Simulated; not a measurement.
**A Hubbard U under G0W0: InP (F-43m)**

How do the start's gap and the G0W0 gap of InP (F-43m) follow the U on In d?

Calculated with an electronic-structure code; G0W0 on a series of starts, plane waves, PAW.

This is a report of a sequence of runs, with most program output left out.

## (1) Set-up

The structure is cubic, space group F-43m (No. 216). The conventional cell has a = 5.869 Å, b = 5.869 Å, c = 5.869 Å, α = 90.00°, β = 90.00°, γ = 90.00°. Nearest to In lie 4 P at 2.54 Å. Nearest to P lie 4 In at 2.54 Å. Farther neighbours are not listed.

The cell and positions come from the Crystallography Open Database and are kept as given unless a step says otherwise.

## (2) Start PBE

G0W0 replaces the xc potential by the self-energy, built once from these orbitals. Only a window of levels is corrected, while the sums run over the empty bands that the input names. This step takes PAW set soft_1 files.

This step: G0W0 on PBE, plane waves, PAW; PAW set soft_1.

Contents of input.yaml:

```yaml
crystal:
  lattice:
    - [0.0, 2.93435, 2.93435]
    - [2.93435, 0.0, 2.93435]
    - [2.93435, 2.93435, 0.0]
  atoms:
    - { symbol: In, position: [0.0, 0.0, 0.0] }
    - { symbol: P, position: [0.25, 0.25, 0.25] }
kpoints:
  mp_grid: { grid: [6, 6, 6] }
hamiltonian:
  xc: pbe
  pseudopotentials: { kind: paw, paw: { folder: soft_1 } }
scf:
  occupations: { method: fixed }
gw:
  n_empty_bands: 210
  ecut_chi: 150.0
  qp_bands: [v2, c2]
  qp_kpoints: band_edges
  screening: { model: contour_deformation }
```

Launch:

```console
dft run input.yaml --threads 3 --pin off --max-ram 92160MiB --backend cuda --events-out ev --progress --plain --runs-dir out --devices 1 --max-vram 13GiB
```

Wall time 15 s (1 × NVIDIA H100 80GB HBM3 (shared by 6 runs) with 3 threads of AMD EPYC 7R13 (Zen 3), shared host); peak memory 1.2 GiB; 21 s of CPU time.

Numbers from this step:

```yaml
bands_summed: 219
rpa_eps_infinity_on_this_mesh_eigenvalues: 20.64, 20.64, 20.64
plane_waves_in_the_screening_matrix: 181
q_points_in_the_mesh: 216
g0w0_gap_on_the_mesh: 1.187 eV
k_of_the_valence_top: 0, 0, 0
k_of_the_conduction_bottom: 0, 0, 0
starting_gap_on_the_mesh: 0.6901 eV
z_at_the_valence_top: 0.7352
z_at_the_conduction_bottom: 0.7581
least_direct_g0w0_gap_on_the_computed_points: 1.187 eV
```

The gap on the mesh goes from 0.69 eV to 1.19 eV, a correction of +0.50 eV. Between the two edge states, bare exchange in place of the xc potential would open the gap by 5.33 eV, and correlation takes back 4.84 eV.

## (3) Start PBE+U(In-d,2)

A Hubbard term shifts the chosen shell in the start, and with it the screening and the orbitals.

This step: G0W0 on PBE+U, plane waves, PAW; PAW set soft_1.

input.yaml: that of step 2 with these lines changed.

```diff
@@ -12,2 +12,5 @@
   xc: pbe
+  hubbard:
+    projectors: ortho-atomic
+    sites: [{ species: In, l: d, u_eff: 2.0 }]
   pseudopotentials: { kind: paw, paw: { folder: soft_1 } }
```

Elapsed: 33 s, on 1 × NVIDIA H100 80GB HBM3 (shared by 6 runs) with 3 threads; peak memory 1.2 GiB; 54 s of CPU time.

This step gave:

| Property | Result |
| --- | --- |
| bands summed | 219 |
| RPA ε∞ on this mesh (eigenvalues) | 19.82, 19.82, 19.82 |
| plane waves in the screening matrix | 181 |
| q-points in the mesh | 216 |
| G0W0 gap on the mesh | 1.202 eV |
| k of the valence top | 0, 0, 0 |
| k of the conduction bottom | 0, 0, 0 |
| starting gap on the mesh | 0.7097 eV |
| Z at the valence top | 0.7362 |
| Z at the conduction bottom | 0.7593 |
| least direct G0W0 gap on the computed points | 1.202 eV |

Against the run with 6×6×6 mesh, 210 empty bands, screening to 150 eV, PAW set soft_1 files on PBE, the gap moves by +0.014 eV.

## (4) Start PBE+U(In-d,3)

input.yaml: that of step 3 with these lines changed.

```diff
@@ -14,3 +14,3 @@
     projectors: ortho-atomic
-    sites: [{ species: In, l: d, u_eff: 2.0 }]
+    sites: [{ species: In, l: d, u_eff: 3.0 }]
   pseudopotentials: { kind: paw, paw: { folder: soft_1 } }
```

Run time: 16 s. Hardware: 1 × NVIDIA H100 80GB HBM3 (shared by 6 runs) with 3 threads; peak memory 1.2 GiB.

This step gave:

* bands summed: 219
* RPA ε∞ on this mesh (eigenvalues): 19.48, 19.48, 19.48
* plane waves in the screening matrix: 181
* G0W0 gap on the mesh: 1.209 eV
* k of the valence top: 0, 0, 0
* k of the conduction bottom: 0, 0, 0
* starting gap on the mesh: 0.7186 eV
* least direct G0W0 gap on the computed points: 1.209 eV

Against the run with 6×6×6 mesh, 210 empty bands, screening to 150 eV, PAW set soft_1 files on PBE+U(In-d,2), the gap moves by +0.007 eV.

## (5) Start PBE+U(In-d,8)

input.yaml: that of step 4 with these lines changed.

```diff
@@ -14,3 +14,3 @@
     projectors: ortho-atomic
-    sites: [{ species: In, l: d, u_eff: 3.0 }]
+    sites: [{ species: In, l: d, u_eff: 8.0 }]
   pseudopotentials: { kind: paw, paw: { folder: soft_1 } }
```

Wall time 17 s (1 × NVIDIA H100 80GB HBM3 (shared by 6 runs) with 3 threads); peak memory 1.2 GiB; 25 s of CPU time.

Numbers from this step:

```yaml
bands_summed: 219
rpa_eps_infinity_on_this_mesh_eigenvalues: 18.18, 18.18, 18.18
plane_waves_in_the_screening_matrix: 181
g0w0_gap_on_the_mesh: 1.243 eV
k_of_the_valence_top: 0, 0, 0
k_of_the_conduction_bottom: 0, 0, 0
starting_gap_on_the_mesh: 0.7563 eV
least_direct_g0w0_gap_on_the_computed_points: 1.243 eV
```

Against the run with 6×6×6 mesh, 210 empty bands, screening to 150 eV, PAW set soft_1 files on PBE+U(In-d,3), the gap moves by +0.03 eV, while the start moved by +0.04 eV.

## (6) The series

All with 6×6×6 mesh, 210 empty bands, screening to 150 eV, PAW set soft_1 files. Times are wall times on 1 × NVIDIA H100 80GB HBM3 (shared by 6 runs) with 3 threads of AMD EPYC 7R13 (Zen 3), shared host, good to a factor of about two.

```csv
U on In d (eV),starting gap (eV),G0W0 gap (eV),shift (eV),mean RPA ε∞,time
0,0.69,1.19,+0.50,20.64,15 s
2,0.71,1.20,+0.49,19.82,33 s
3,0.72,1.21,+0.49,19.48,16 s
8,0.76,1.24,+0.49,18.18,17 s
```

## (7) Outcome

```
PBE           : start 0.69 eV, G0W0 1.19 eV
PBE+U(In-d,2) : start 0.71 eV, G0W0 1.20 eV
PBE+U(In-d,3) : start 0.72 eV, G0W0 1.21 eV
PBE+U(In-d,8) : start 0.76 eV, G0W0 1.24 eV
known limits  : not at the basis limit; no spin-orbit coupling; coarse k mesh
```

From 0 to 8 eV the starting gap changes by +0.07 eV and the G0W0 gap by +0.06 eV, while the mean ε∞ goes from 20.64 to 18.18. The correction stays positive over the whole series, so no start here reproduces itself. Bands and cutoff are finite, so the gap is not at the basis limit. The miss can reach some tenths of an eV and take either sign; the mesh is an error of its own. The 6×6×6 mesh is coarse for this cell (its supercell is 25 Å along the shortest edge). The RPA ε∞ on it, from the PBE start, is 20.64; such meshes misread the long-range screening, most where the gap is narrow. The many-body steps are scalar-relativistic: spin-orbit coupling is not in them.

[Paths, hosts, dates, memory and timing lines, banners, echoed tables and standing remarks are left out of the program output.]

[Logs are printed without paths, hosts, clocks, repeated set-up lines and the standing remarks that a program may print on its own settings, such as how far it seeks lower states.]

[Runs of the session that timed out or met a known fault of the program may be left out.]

[Cells called generated may have been cut or substituted from an entry of the Crystallography Open Database or the Materials Project.]

[Hosts, paths, dates, database ids (printed as entryN), source tags and the programs' standing remarks are cut or masked in the printed files.]
